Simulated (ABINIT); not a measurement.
## PtSe2 (P-3m1): a self-consistent loop beyond G0W0, cycle by cycle

Aim: iterate the self-energy on PtSe2 (P-3m1) and follow the gap from cycle to cycle.

Program: ABINIT 10.8.3. Level of theory: PBE and many-body steps on it, plane waves. Results are calculated unless marked as measured.

**1. The structure**

The structure is trigonal, space group P-3m1 (No. 164). The conventional cell has a = 3.717 Å, b = 3.717 Å, c = 5.820 Å, α = 90.00°, β = 90.00°, γ = 120.00°. Pt has 6 Se at 2.52 Å nearest. Nearest to Se lie 3 Pt at 2.52 Å. Farther neighbours and most contacts between anions are not listed.

Structure file:

```cif
data_structure
_symmetry_space_group_name_H-M 'P 1'
_symmetry_Int_Tables_number 1
_cell_length_a 3.7173
_cell_length_b 3.7173
_cell_length_c 5.8201
_cell_angle_alpha 90.000
_cell_angle_beta 90.000
_cell_angle_gamma 120.000
_cell_volume 69.65
loop_
_atom_site_label
_atom_site_type_symbol
_atom_site_fract_x
_atom_site_fract_y
_atom_site_fract_z
_atom_site_occupancy
Pt1 Pt 0.00000 0.00000 0.00000 1
Se2 Se 0.66667 0.33333 0.77461 1
Se3 Se 0.33333 0.66667 0.22539 1
```

The cell and positions are those that the Materials Project relaxed with its own functionals (PBE, PBE+U or r2SCAN), kept fixed. Spin-orbit coupling is left out unless a step names it.

**2. Empty states on the mesh, 3×3×2 mesh, 235 bands**

This step: ABINIT 10.8.3; DFT, PBE, plane waves, norm-conserving pseudopotentials.

The sums over transitions need many empty states on a uniform mesh; this step solves for them.

File run.abi:

```
acell 3*1.0 Angstrom
rprim 
  3.717306547987 0.000000000003 0.000000000000
  -1.858653273996 3.219281904210 0.000000000000
  0.000000000000 0.000000000000 5.820074020000
ntypat 2
znucl 78 34
natom 3
typat 1 2 2
xred 
  0.000000000000 0.000000000000 0.000000000000
  0.666666666667 0.333333333333 0.774611840000
  0.333333333333 0.666666666667 0.225388160000
pp_dirpath "pseudos"
pseudos "Pt.upf, Se.upf"
ecut 48
ngkpt 3 3 2
nshiftk 1
shiftk 0 0 0
kptopt 1
chksymbreak 0
iscf -2
irdden 1
istwfk *1
nband 235
nbdbuf 20
tolwfr 1e-09
nstep 60
prtvol 0
indata_prefix "in"
outdata_prefix "out"
tmpdata_prefix "tmp"
```

On the command line:

```
$ OMP_NUM_THREADS=1 mpirun -n 4 abinit run.abi > log
```

Numbers of over 12 decimals in the logs are rounded to 6 here.

Log:

```text
.Version 10.8.3 of ABINIT. v10.8.2 released Aug 2026.

 Symmetries : space group P-3 m 1 (#164); Bravais hP (primitive hexag.)
[... echo of the input left out ...]
== DATASET  1 ==================================================================
-   mpi_nproc: 4, omp_nthreads: 1 (-1 if OMP is not activated)

--- !DatasetInfo
iteration_state: {dtset: 1, }
dimensions: {natom: 3, nkpt: 6, mband: 235, nsppol: 1, nspinor: 1, nspden: 1, mpw: 7482, }
cutoff_energies: {ecut:  48.0, pawecutdg:  -1.0, }
[...]
3.98023    3.99205    4.03119    4.03292    4.03754    4.06011    4.06011    4.13337
   4.13338    4.14780    4.14894    4.15547    4.16027    4.20656    4.20684    4.21764
   4.23076    4.24711    4.25027
 prteigrs : prtvol=0 or 1, do not print more k-points.

== END DATASET(S) ==============================================================
================================================================================

 -outvars: echo values of variables after computation  --------
            nband         235
             nkpt           6
          spgroup         164
 [... the other variables as echoed above ...]

 Calculation completed.
```

The job ended after 3.8 min (4 MPI ranks of Arm Neoverse V1, shared host; peak memory 0.52 GiB; 15 min of CPU time).

This step gave:

| Property | Result |
| --- | --- |
| gap | 0.7429 eV |
| k of the valence top | 0, 0, 0 |
| k of the conduction bottom | 0.3333, 0.3333, 0 |
| least direct gap | 2.107 eV |
| k points computed | 6 |
| lowest point of the top converged band, above the valence top | 100.2688 eV |

On this mesh the gap is 0.743 eV.

The density comes from a self-consistent run that is not shown.

**3. Screening, 3×3×2 mesh, 215 bands, screening to 163.3 eV**

The RPA dielectric matrix is built and inverted for each q.

This step: RPA screening on PBE, plane waves, norm-conserving pseudopotentials.

Changes to run.abi since step 2:

```diff
@@ -21,10 +21,11 @@
 chksymbreak 0
-iscf -2
-irdden 1
 istwfk *1
-nband 235
-nbdbuf 20
-tolwfr 1e-09
-nstep 60
-prtvol 0
+occopt 1
+irdwfk 1
+optdriver 3
+nband 215
+ecuteps 6
+inclvkb 2
+awtr 1
+symchi 1
 indata_prefix "in"
```

Log:

```text
.Version 10.8.3 of ABINIT. v10.8.2 released Aug 2026.

 Symmetries : space group P-3 m 1 (#164); Bravais hP (primitive hexag.)
[... echo of the input left out ...]
== DATASET  1 ==================================================================
-   mpi_nproc: 4, omp_nthreads: 1 (-1 if OMP is not activated)

--- !DatasetInfo
iteration_state: {dtset: 1, }
dimensions: {natom: 3, nkpt: 6, mband: 215, nsppol: 1, nspinor: 1, nspden: 1, mpw: 7482, }
cutoff_energies: {ecut:  48.0, pawecutdg:  -1.0, }
electrons: {nelect:   6.60000000E+01, charge:   0.00000000E+00, occopt:   1.00000000E+00, tsmear:   1.00000000E-02, }

 SCREENING: Calculation of the susceptibility and dielectric matrices

 Based on a program developped by R.W. Godby, V. Olevano, G. Onida, and L. Reining.
 Incorporated in ABINIT by V. Olevano, G.-M. Rignanese, and M. Torrent.
.Using double precision arithmetic ; gwpc =  8

[... cell and pseudopotentials left out ...]
--------------------------------------------------------------------------------

 ==== K-mesh for the wavefunctions ====
 Number of points in the irreducible wedge :     6
[... list of points left out ...]
 Together with 12 symmetry operations and time-reversal symmetry
 yields    18 points in the full Brillouin Zone.

 ==== Q-mesh for the screening function ====
 Number of points in the irreducible wedge :     6
[... list of points left out ...]
 Together with 12 symmetry operations and time-reversal symmetry
 yields    18 points in the full Brillouin Zone.

 setmesh: FFT mesh size selected  =    25x   25x   48
          total number of points  =        30000

 vcoul_init : cutoff-mode = AUXILIARY_FUNCTION
 q-points for optical limit:   1
     1)      0.000010    0.000020    0.000030

- screening: taking advantage of time-reversal symmetry
- Maximum band index for partially occupied states nbvw = 33
- Remaining bands to be divided among processors   nbcw = 182
- Number of bands treated by each node ~45

 Number of electrons calculated from density =   66.0000; Expected =   66.0000
 average of density, n =  0.140421
 r_s =    1.1935
 omega_plasma =   36.1469 [eV]

 calculating chi0 at frequencies [eV] :
  1    0.000000E+00    0.000000E+00
  2    0.000000E+00    3.614692E+01

--------------------------------------------------------------------------------
  q-point number  1        q = ( 0.000000, 0.000000, 0.000000) [r.l.u.]
--------------------------------------------------------------------------------
[... chi0 elements left out ...]
 For q-point:  0.000010 0.000020 0.000030
  dielectric constant =  10.8902
  dielectric constant without local fields =  13.5455

  Average fulfillment of the sum rule on Im[epsilon] for q-point    1 :     53.97  [%]
[... wings left out ...]
  q-point number  2        q = ( 0.333333, 0.000000, 0.000000) [r.l.u.]
--------------------------------------------------------------------------------
[... chi0 elements left out ...]
  Average fulfillment of the sum rule on Im[epsilon] for q-point    2 :     56.90  [%]

 [... 4 further q-points ...]
```

It took 1.9 min on 4 MPI ranks; peak memory 1.5 GiB; 7.6 min of CPU time.

Numbers from this step:

- ε∞ with local fields, on this mesh, along the program's q direction: 10.89
- the same without local fields: 13.55
- plasma frequency: 36.15 eV
- plane waves in the screening matrix: 313

Local fields lower ε∞ by 20 %. On a Γ-centred mesh this coarse the value itself is usually too large, while a short band sum pulls it down.

**4. G0W0**

The self-energy is evaluated for the states that the input lists, and the levels follow from it, in one-shot runs by the linearised quasiparticle equation.

This step: G0W0 on PBE, plane waves, norm-conserving pseudopotentials.

Changes to run.abi since step 3:

```diff
@@ -24,8 +24,19 @@
 irdwfk 1
-optdriver 3
+optdriver 4
 nband 215
+gwcalctyp 0
+ecutsigx 48
+symsigma 1
+nkptgw 3
+kptgw 
+  0.0000000000 0.0000000000 0.0000000000
+  0.3333333333 0.3333333333 0.0000000000
+  0.3333333333 0.0000000000 0.5000000000
+bdgw 
+  31 35
+  32 35
+  32 35
 ecuteps 6
-inclvkb 2
-awtr 1
-symchi 1
+irdscr 1
+ppmodel 1
 indata_prefix "in"
```

Log:

```text
.Version 10.8.3 of ABINIT. v10.8.2 released Aug 2026.

 Symmetries : space group P-3 m 1 (#164); Bravais hP (primitive hexag.)
[... echo of the input left out ...]
== DATASET  1 ==================================================================
-   mpi_nproc: 4, omp_nthreads: 1 (-1 if OMP is not activated)

--- !DatasetInfo
iteration_state: {dtset: 1, }
dimensions: {natom: 3, nkpt: 6, mband: 215, nsppol: 1, nspinor: 1, nspden: 1, mpw: 7482, }
cutoff_energies: {ecut:  48.0, pawecutdg:  -1.0, }
electrons: {nelect:   6.60000000E+01, charge:   0.00000000E+00, occopt:   1.00000000E+00, tsmear:   1.00000000E-02, }

 SIGMA: Calculation of the GW corrections

 Based on a program developped by R.W. Godby, V. Olevano, G. Onida, and L. Reining.
 Incorporated in ABINIT by V. Olevano, G.-M. Rignanese, and M. Torrent.
.Using double precision arithmetic ; gwpc =  8

[... cell and pseudopotentials left out ...]
--------------------------------------------------------------------------------

 ==== K-mesh for the wavefunctions ====
 Number of points in the irreducible wedge :     6
[... list of points left out ...]
 Together with 12 symmetry operations and time-reversal symmetry
 yields    18 points in the full Brillouin Zone.

 ==== Q-mesh for screening function ====
 Number of points in the irreducible wedge :     6
[... list of points left out ...]
 Together with 12 symmetry operations and time-reversal symmetry
 yields    18 points in the full Brillouin Zone.

 vcoul_init : cutoff-mode = AUXILIARY_FUNCTION
 q-points for optical limit:   1
     1)      0.000010    0.000020    0.000030
 setmesh: FFT mesh size selected  =    40x   40x   72
          total number of points  =       115200

 Number of electrons calculated from density =   66.0000; Expected =   66.0000
 average of density, n =  0.140421
 r_s =    1.1935
 omega_plasma =   36.1469 [eV]

 === KS Band Gaps ===
  >>>> For spin  1
   Minimum direct gap =   2.1068 [eV], located at k-point      :   0.3333  0.0000  0.5000
   Fundamental gap    =   0.7429 [eV], Top of valence bands at :   0.0000  0.0000  0.0000
                                       Bottom of conduction at :   0.3333  0.3333  0.0000
 SIGMA fundamental parameters:
 PLASMON POLE MODEL  1
 number of plane-waves for SigmaX                 7415
 number of plane-waves for SigmaC and W            313
 number of plane-waves for wavefunctions          7415
 number of bands                                   215
 number of independent spin polarizations            1
 number of spinorial components                      1
 number of k-points in IBZ                           6
 number of q-points in IBZ                           6
 number of symmetry operations                      12
 number of k-points in BZ                           18
 number of q-points in BZ                           18
 number of frequencies for dSigma/dE                 9
 frequency step for dSigma/dE [eV]                0.25
 number of omega for Sigma on real axis              0
 max omega for Sigma on real axis  [eV]           0.00
 zcut for avoiding poles [eV]                     0.10

 EPSILON^-1 parameters (SCR file):
 dimension of the eps^-1 matrix on file            313
 dimension of the eps^-1 matrix used               313
 number of plane-waves for wavefunctions          7415
 number of bands                                   215
 number of q-points in IBZ                           6
 number of frequencies                               2
 number of real frequencies                          1
 number of imag frequencies                          1

 matrix elements of self-energy operator (all in [eV])

 Perturbative Calculation

--- !SelfEnergy_ee
iteration_state: {dtset: 1, }
kpoint     : [   0.000,    0.000,    0.000, ]
spin       : 1
KS_gap     :    2.266
QP_gap     :    3.173
Delta_QP_KS:    0.907
data: !SigmaeeData |
     Band     E0 <VxcDFT>   SigX SigC(E0)      Z dSigC/dE  Sig(E)    E-E0       E
       31   6.421 -15.102 -16.685   1.134   0.801  -0.249 -15.461  -0.359   6.062
       32   6.421 -15.102 -16.685   1.134   0.801  -0.249 -15.461  -0.359   6.062
       33   6.958 -14.762 -15.735   0.617   0.800  -0.251 -15.046  -0.284   6.674
       34   9.224 -17.563 -13.929  -2.854   0.798  -0.254 -16.940   0.623   9.847
       35   9.224 -17.563 -13.929  -2.854   0.798  -0.254 -16.940   0.623   9.847

--- !SelfEnergy_ee
iteration_state: {dtset: 1, }
kpoint     : [   0.333,    0.333,    0.000, ]
spin       : 1
KS_gap     :    2.129
QP_gap     :    2.771
Delta_QP_KS:    0.641
data: !SigmaeeData |
     Band     E0 <VxcDFT>   SigX SigC(E0)      Z dSigC/dE  Sig(E)    E-E0       E
       32   5.572 -18.084 -21.248   3.003   0.792  -0.263 -18.211  -0.128   5.444
[...]
--- !SelfEnergy_ee
iteration_state: {dtset: 1, }
kpoint     : [   0.333,    0.000,    0.500, ]
spin       : 1
KS_gap     :    2.107
QP_gap     :    2.892
Delta_QP_KS:    0.786
data: !SigmaeeData |
     Band     E0 <VxcDFT>   SigX SigC(E0)      Z dSigC/dE  Sig(E)    E-E0       E
[...]
33   6.004 -15.784 -17.923   1.801   0.797  -0.255 -16.053  -0.269   5.735
       34   8.111 -17.172 -13.687  -2.841   0.801  -0.248 -16.656   0.516   8.627
       35   8.791 -17.047 -13.315  -3.004   0.798  -0.253 -16.466   0.581   9.372

== END DATASET(S) ==============================================================
================================================================================

 -outvars: echo values of variables after computation  --------
           etotal      0.0000000000E+00
            nband         215
             nkpt           6
          spgroup         164
 [... the other variables as echoed above ...]

 Calculation completed.
```

Wall time 34 s (4 MPI ranks); peak memory 1.2 GiB; 2.3 min of CPU time.

Numbers from this step:

```yaml
g0w0_gap_on_the_points_computed: 1.54 eV
starting_gap_on_the_mesh: 0.7429 eV
k_of_the_valence_top: 0, 0, 0
k_of_the_conduction_bottom: 0.3333, 0.3333, 0
z_at_the_valence_top: 0.8
z_at_the_conduction_bottom: 0.802
least_direct_g0w0_gap_on_the_computed_points: 2.770 eV
```

The gap on the mesh goes from 0.74 eV to 1.54 eV, a correction of +0.80 eV.

**5. evGW0, cycle 1**

This step: evGW0 on PBE, plane waves, norm-conserving pseudopotentials.

Changes to run.abi since step 4:

```diff
@@ -26,14 +26,20 @@
 nband 215
-gwcalctyp 0
+gwcalctyp 10
 ecutsigx 48
 symsigma 1
-nkptgw 3
+nkptgw 6
 kptgw 
   0.0000000000 0.0000000000 0.0000000000
+  0.3333333333 0.0000000000 0.0000000000
   0.3333333333 0.3333333333 0.0000000000
+  0.0000000000 0.0000000000 0.5000000000
   0.3333333333 0.0000000000 0.5000000000
+  0.3333333333 0.3333333333 0.5000000000
 bdgw 
-  31 35
-  32 35
-  32 35
+  25 39
+  25 39
+  25 39
+  25 39
+  25 39
+  25 39
 ecuteps 6
```

Log:

```text
.Version 10.8.3 of ABINIT. v10.8.2 released Aug 2026.

 Symmetries : space group P-3 m 1 (#164); Bravais hP (primitive hexag.)
[... echo of the input left out ...]
== DATASET  1 ==================================================================
-   mpi_nproc: 4, omp_nthreads: 1 (-1 if OMP is not activated)

--- !DatasetInfo
iteration_state: {dtset: 1, }
dimensions: {natom: 3, nkpt: 6, mband: 215, nsppol: 1, nspinor: 1, nspden: 1, mpw: 7482, }
cutoff_energies: {ecut:  48.0, pawecutdg:  -1.0, }
electrons: {nelect:   6.60000000E+01, charge:   0.00000000E+00, occopt:   1.00000000E+00, tsmear:   1.00000000E-02, }

 SIGMA: Calculation of the GW corrections

 Based on a program developped by R.W. Godby, V. Olevano, G. Onida, and L. Reining.
 Incorporated in ABINIT by V. Olevano, G.-M. Rignanese, and M. Torrent.
.Using double precision arithmetic ; gwpc =  8

[... cell and pseudopotentials left out ...]
--------------------------------------------------------------------------------

 ==== K-mesh for the wavefunctions ====
 Number of points in the irreducible wedge :     6
[... list of points left out ...]
 Together with 12 symmetry operations and time-reversal symmetry
 yields    18 points in the full Brillouin Zone.

 ==== Q-mesh for screening function ====
 Number of points in the irreducible wedge :     6
[... list of points left out ...]
 Together with 12 symmetry operations and time-reversal symmetry
 yields    18 points in the full Brillouin Zone.

 vcoul_init : cutoff-mode = AUXILIARY_FUNCTION
 q-points for optical limit:   1
     1)      0.000010    0.000020    0.000030
 setmesh: FFT mesh size selected  =    40x   40x   72
          total number of points  =       115200

 Number of electrons calculated from density =   66.0000; Expected =   66.0000
[...]
KS_gap     :    2.107
QP_gap     :    2.892
Delta_QP_KS:    0.786
data: !SigmaeeData |
     Band     E_DFT   <VxcDFT>   E(N-1)  <Hhartree>   SigX  SigC[E(N-1)]    Z     dSigC/dE  Sig[E(N)]  DeltaE  E(N)_pert E(N)_diago
[...]
--- !SelfEnergy_ee
iteration_state: {dtset: 1, }
kpoint     : [   0.333,    0.333,    0.500, ]
spin       : 1
KS_gap     :    3.537
QP_gap     :    4.249
Delta_QP_KS:    0.712
data: !SigmaeeData |
     Band     E_DFT   <VxcDFT>   E(N-1)  <Hhartree>   SigX  SigC[E(N-1)]    Z     dSigC/dE  Sig[E(N)]  DeltaE  E(N)_pert E(N)_diago
[...]
38    14.065   -10.474    14.065    24.539    -5.650    -4.781     0.824    -0.214   -10.439     0.035    14.100    14.187
       39    14.774    -8.795    14.774    23.569    -4.237    -4.688     0.834    -0.199    -8.904    -0.109    14.665    14.644

 New Fermi energy :        2.745776E-01 Ha ,    7.471638E+00 eV

 === QP Band Gaps ===
  >>>> For spin  1
   Minimum direct gap =   2.9307 [eV], located at k-point      :   0.3333  0.3333  0.0000
   Fundamental gap    =   1.7386 [eV], Top of valence bands at :   0.0000  0.0000  0.0000
                                       Bottom of conduction at :   0.3333  0.3333  0.0000

 writing QP data on file : out_QPS

 Convergence of QP corrections
 >>>>> For spin  1 <<<<<
.  kptgw no:  1; Maximum DeltaE = (   0.000********) for band index: 10
.  kptgw no:  2; Maximum DeltaE = (  -0.152  -0.003) for band index: 11
.  kptgw no:  3; Maximum DeltaE = (  -0.359  -0.000) for band index:  1
.  kptgw no:  4; Maximum DeltaE = (  -0.543   0.002) for band index: 10
.  kptgw no:  5; Maximum DeltaE = (  -0.156   0.022) for band index: 11
.  kptgw no:  6; Maximum DeltaE = (  -0.093   0.001) for band index: 12

== END DATASET(S) ==============================================================
================================================================================

 -outvars: echo values of variables after computation  --------
           etotal      0.0000000000E+00
            nband         215
             nkpt           6
          spgroup         164
 [... the other variables as echoed above ...]

 Calculation completed.
```

Wall time 3.6 min (4 MPI ranks); peak memory 1.8 GiB; 15 min of CPU time.

This step gave:

```yaml
quasiparticle_gap_on_the_mesh: 1.739 eV
gap_of_the_density_functional_on_the_mesh: 0.7429 eV
k_of_the_valence_top: 0, 0, 0
k_of_the_conduction_bottom: 0.3333, 0.3333, 0
z_at_the_valence_top: 0.8
z_at_the_conduction_bottom: 0.802
least_direct_quasiparticle_gap_on_the_computed_points: 2.931 eV
```

Against G0W0 in ABINIT (3×3×2 mesh, 215 bands, screening to 163.3 eV, Godby-Needs plasmon pole), the gap moves by +0.199 eV. This first cycle still uses the starting levels; it takes the full correction, at all points of the mesh, and its linearised value is 1.540 eV.

**6. evGW0, cycle 2**

The corrected levels of the last cycle go back in.

Changes to run.abi since step 5:

```diff
@@ -47,2 +47,3 @@
 ppmodel 1
+irdqps 1
 indata_prefix "in"
```

Log:

```text
.Version 10.8.3 of ABINIT. v10.8.2 released Aug 2026.

 Symmetries : space group P-3 m 1 (#164); Bravais hP (primitive hexag.)
[... echo of the input left out ...]
== DATASET  1 ==================================================================
-   mpi_nproc: 4, omp_nthreads: 1 (-1 if OMP is not activated)

--- !DatasetInfo
iteration_state: {dtset: 1, }
dimensions: {natom: 3, nkpt: 6, mband: 215, nsppol: 1, nspinor: 1, nspden: 1, mpw: 7482, }
cutoff_energies: {ecut:  48.0, pawecutdg:  -1.0, }
[...]
.  kptgw no:  4; Maximum DeltaE = (   0.061   0.006) for band index: 11
.  kptgw no:  5; Maximum DeltaE = (   0.051   0.008) for band index: 11
.  kptgw no:  6; Maximum DeltaE = (  -0.001   0.000) for band index: 14

== END DATASET(S) ==============================================================
================================================================================

 -outvars: echo values of variables after computation  --------
           etotal      0.0000000000E+00
            nband         215
             nkpt           6
          spgroup         164
 [... the other variables as echoed above ...]

 Calculation completed.
```

The job ended after 3.7 min (4 MPI ranks; peak memory 1.8 GiB; 15 min of CPU time).

Numbers from this step:

| Item | Value |
| --- | --- |
| quasiparticle gap on the mesh | 1.590 eV |
| gap of the density functional on the mesh | 0.7429 eV |
| k of the valence top | 0, 0, 0 |
| k of the conduction bottom | 0.3333, 0.3333, 0 |
| least direct quasiparticle gap on the computed points | 2.835 eV |

Against the cycle before, the gap moves by −0.149 eV.

(Continued in part 2 of 3.)

[Paths, hosts, dates, memory and timing lines, banners, echoed tables and standing remarks are left out of the program output.]

[Logs are printed without paths, hosts, clocks, repeated set-up lines and the standing remarks that a program may print on its own settings, such as how far it seeks lower states.]

[Runs of the session that timed out or met a known fault of the program may be left out.]

[Hosts, paths, dates, database ids (printed as entryN), source tags and the programs' standing remarks are cut or masked in the printed files.]

[G0W0 gaps are taken among the corrected bands and points alone; a level outside them can change the order at an edge.]

[Where the unnamed code stands beside ABINIT at settings called matched, ABINIT's density can come from a denser mesh and the files from another edition; pairs whose starting gaps differed by over 0.03 eV were left out, so agreement reads better than it is.]
